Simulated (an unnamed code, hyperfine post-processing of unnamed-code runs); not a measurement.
# MgV2O4: paramagnetic NMR shifts, part 2 of 2

How far does V shift the 25Mg and 17O resonances of MgV2O4 at 320 K?

DFT, PBEsol+U, plane-wave PAW, default files, collinear spin, scalar-relativistic.

So far. Step 2 (Saturated spin state): Spin density in the bc plane at fractional x = 0.434, with atoms of V and Mg and O within 0.2 Å of it.

In doubt: where a d or f shell is part filled, a hybrid can land on a higher state (unnamed code), so the values of those runs are not to be relied on.

## (3) One ion reversed at a time

Above the ordering point the moments are not free: their couplings set the Weiss constant, which scales every shift. Reversing one ion measures these couplings, and shows at once how much of each shift that ion sends.

The input, input.yaml:

```yaml
crystal:
  lattice:
    - [3.0471975869, 0.0, 0.0]
    - [1.4957132229, 2.6741480548, 0.0]
    - [0.6128697741, 1.2534349593, 10.1960640315]
  atoms:
    - { symbol: V, position: [0.1333512476, 0.9518405333, 0.9939211295], spin: -1.5 }
    - { symbol: V, position: [0.4337324064, 0.9835939155, 0.507218432], spin: 1.5 }
    - { symbol: Mg, position: [0.4838938432, 0.1826275885, 0.2434624301] }
    - { symbol: O, position: [0.8122207893, 0.5699405702, 0.1287636838] }
    - { symbol: O, position: [0.1408408632, 0.7737765277, 0.3644317385] }
    - { symbol: O, position: [0.4611593124, 0.3141457511, 0.9203440708] }
    - { symbol: O, position: [0.7646615279, 0.2790681138, 0.5793995253] }
magnetization:
  spin_polarized: true
kpoints:
  mp_grid: { grid: [8, 8, 3] }
scf:
  lower_state_search: "off"
  occupations: { method: fermi_dirac, width: 0.02 }
hamiltonian:
  xc: pbesol
  hubbard: [{ species: V, l: d, u_eff: 3.25 }]
output:
  efg:
    contact_densities: true
    quadrupole_moments_barn: { V: -0.052, Mg: 0.1994, O: -0.02558 }
  forces: false
```

Launch:

```sh
dft run input.yaml --threads 4 --pin off --max-ram 8192MiB --backend cpu --events-out ev --progress --plain --runs-dir out
```

Output:

```text
[a pick of lines, long numbers rounded; other set-up, energy and force rows are left out]
[...]
atom   1  V  V_zz =    +8.391267   η = 0.5450   by run symmetry: allowed   C_q = -10.5508 MHz
[...]
atom   2  V  V_zz =    +7.135201   η = 0.6226   by run symmetry: allowed   C_q = -8.9715 MHz
[...]
atom   3  Mg V_zz =    +0.404851   η = 0.7094   by run symmetry: allowed   C_q = +1.9520 MHz
[...]
atom   4  O  V_zz =    +0.731948   η = 0.2981   by run symmetry: allowed   C_q = -0.4527 MHz
[...]
atom   5  O  V_zz =    -2.340614   η = 0.9634   by run symmetry: allowed   C_q = +1.4477 MHz
[...]
atom   6  O  V_zz =    -1.697117   η = 0.2042   by run symmetry: allowed   C_q = +1.0497 MHz
[...]
atom   7  O  V_zz =    -2.156724   η = 0.4096   by run symmetry: allowed   C_q = +1.3340 MHz
[...]
Occupation matrices written to <dir>
```

Wall time 53 s (4 threads of Arm Neoverse V1, shared host); peak memory 0.82 GiB; 3.5 min of CPU time.

The parallel state has -9927.1081 eV at zero smearing. Each flip reverses one ion with all its periodic images. It gives an energy and, by half the change of the contact field, the share of that set of ions in each shift at 320 K (ppm; atoms of one site can get unlike shares):

```
atom reversed  energy (eV)  change (meV)    Mg  O(1)  O(2)   O(3)   O(4)
           V1   -9927.1076           0.5   519  2600   207  -5970     17
           V2   -9927.1076           0.5  1210   268  2120     18  -6370
```

In mean-field theory Θ = ΔE (S + 1) / (6 S k_B), as a plain mean over the flips, not weighted by how often each ion occurs: Θ = 2 K. Couplings between an ion and its own images are missing, and in this cell images lie no farther than 1.2 times the shortest distance between magnetic ions, so couplings that may matter are lost and this Θ is not relied on. Θ = 0 is used for the shifts.

## (4) Other levels of theory

Spin transfer to the ligands hangs on how far the functional delocalises the open shell, so other levels show how much the fields depend on it.

Contact fields (T) with all moments parallel; times on 4 threads of Arm Neoverse V1, shared host. HSE06 ran on a 6×6×2 mesh, against 8×8×3 for the first row. Each level takes the cutoff that its files ask for.

```
              level  moment (μB)     time     Mg  O(1)   O(2)    O(3)    O(4)
PBEsol +U V 3.25 eV         4.00     58 s  0.619  1.02  0.833   -2.13   -2.27
PBEsol (gap closed)         4.00     31 s  0.864  1.90   1.86   -2.45   -2.25
             r2SCAN         4.00     84 s  0.495  2.21   1.98  -0.919  -0.953
   HSE06 (in doubt)         4.00  5.5 min  0.403  1.32   1.10   -1.24   -1.39
```

## (5) Shifts at temperature

The shift is δ = B · g μB (S + 1) / (3 k_B (T − Θ)) with g = 2; at 320 K and Θ = 0 K one tesla gives 2799 ppm. The anisotropy is a sum over point dipoles on the V ions, scaled alike; on atoms bound to V, spin in their own p shell adds an anisotropy that this leaves out.

```
site  nucleus  δ_iso (ppm)  reduced anisotropy (ppm)  asymmetry
  Mg     25Mg         1730                      1060       0.00
O(1)      17O         2870                       221       0.45
O(2)      17O         2330                       533       0.51
O(3)      17O        -5960                     -1390       0.12
O(4)      17O        -6350                     -1440       0.12
```

The reduced anisotropy is δ_zz − δ_iso, with zz the principal value farthest from δ_iso. The Weiss constant adds its own doubt: exchange couplings from semilocal functionals with a U can miss even their sign, and a Θ lower by 100 K would lower every shift by 24 %.

17O MAS at 7.05 T (40.7 MHz), 60 kHz, 320 K; contact and dipolar shift alone, no orbital or quadrupolar part; lines under 1.5 % of the strongest are left out. Lines of the NMR spectrum (strongest = 100):

```
position (ppm)        label  intensity
       -7826.2      O(4) -1        5.0
       -7429.3      O(3) -1        4.7
       -6352.3  O(4) centre         87
       -5955.4  O(3) centre         88
       -4878.4      O(4) +1        6.6
       -4481.5      O(3) +1        6.2
        2330.3  O(2) centre         98
        2868.3  O(1) centre        100
```

## (6) A run that failed

One trial run was spoilt on purpose (no occupation method).

input.yaml: that of step 3 with these lines changed.

```diff
@@ -6,4 +6,4 @@
   atoms:
-    - { symbol: V, position: [0.1333512476, 0.9518405333, 0.9939211295], spin: -1.5 }
-    - { symbol: V, position: [0.4337324064, 0.9835939155, 0.507218432], spin: 1.5 }
+    - { symbol: V, position: [0.1333512476, 0.9518405333, 0.9939211295], spin: 2.0 }
+    - { symbol: V, position: [0.4337324064, 0.9835939155, 0.507218432], spin: 2.0 }
     - { symbol: Mg, position: [0.4838938432, 0.1826275885, 0.2434624301] }
@@ -19,3 +19,3 @@
   lower_state_search: "off"
-  occupations: { method: fermi_dirac, width: 0.02 }
+  max_iter: 100
 hamiltonian:
@@ -27,2 +27,2 @@
     quadrupole_moments_barn: { V: -0.052, Mg: 0.1994, O: -0.02558 }
-  forces: false
+  forces: true
```

Output:

```text
Error: YAML parse error: `scf.occupations.method` is required: fixed only where the cell keeps a band gap throughout the run, explicit beside scf.occupations.values (under evaluate: without them), else a smearing such as fermi_dirac (scf.occupations.width is optional; its entry in the input reference gives the default)
```

It took 0.02 s on 4 threads; peak memory 0.023 GiB.

The program refused it. It gives no fields.

## (7) Results

```yaml
spin_of_v: 1.00
weiss_constant_mean_field_rough_not_used: 2 K
25mg_contact_shift_at_320_k_theta_0_k: 1730 ppm
17o_contact_shift_at_320_k_theta_0_k: 2870, 2330, -5960, -6350 ppm
```

At 320 K the V moments shift 25Mg on Mg by 1730 ppm, 17O on O(1) by 2870 ppm, 17O on O(2) by 2330 ppm, 17O on O(3) by -5960 ppm and 17O on O(4) by -6350 ppm, scaled with a pure Curie law. No measured Weiss constant is at hand, and the one from single flips is too rough to scale with, so the shifts are given for a pure Curie law; each 30 K of Θ would move them by about 9 %. Over the levels shown that keep the moment and carry no mark, the field at Mg runs from 0.495 T (r2SCAN) to 0.619 T (PBEsol +U V 3.25 eV). 1 further run of this session (trial settings, or flips that did not finish) is not shown. All this holds only well above the ordering temperature and the strongest exchange, neither of which is computed. The orbital (chemical) shift and the pseudocontact shift from g anisotropy are not included. The moment is taken as spin only; V in this state can carry an orbital part, which tends to lower the real effective moment. For anions bound to the magnetic ion the point-dipole anisotropy lacks the spin in their own p orbitals, and their lines are broad and relax fast. On O(3) and O(4) total and valence fields differ by over a quarter of the total (by up to 0.34 times the total); that core part hangs on the functional and on the program's treatment of the cores, and where it exceeds the total neither size nor sign of the shift is settled. The dipole sum is for a spherical crystallite; bulk susceptibility, which broadens real lines, and quadrupolar couplings are left out.

[Logs are printed without paths, hosts, clocks, repeated set-up lines and the standing remarks that a program may print on its own settings, such as how far it seeks lower states.]

[Hosts, paths, dates, database ids (printed as entryN), source tags and the programs' standing remarks are cut or masked in the printed files.]
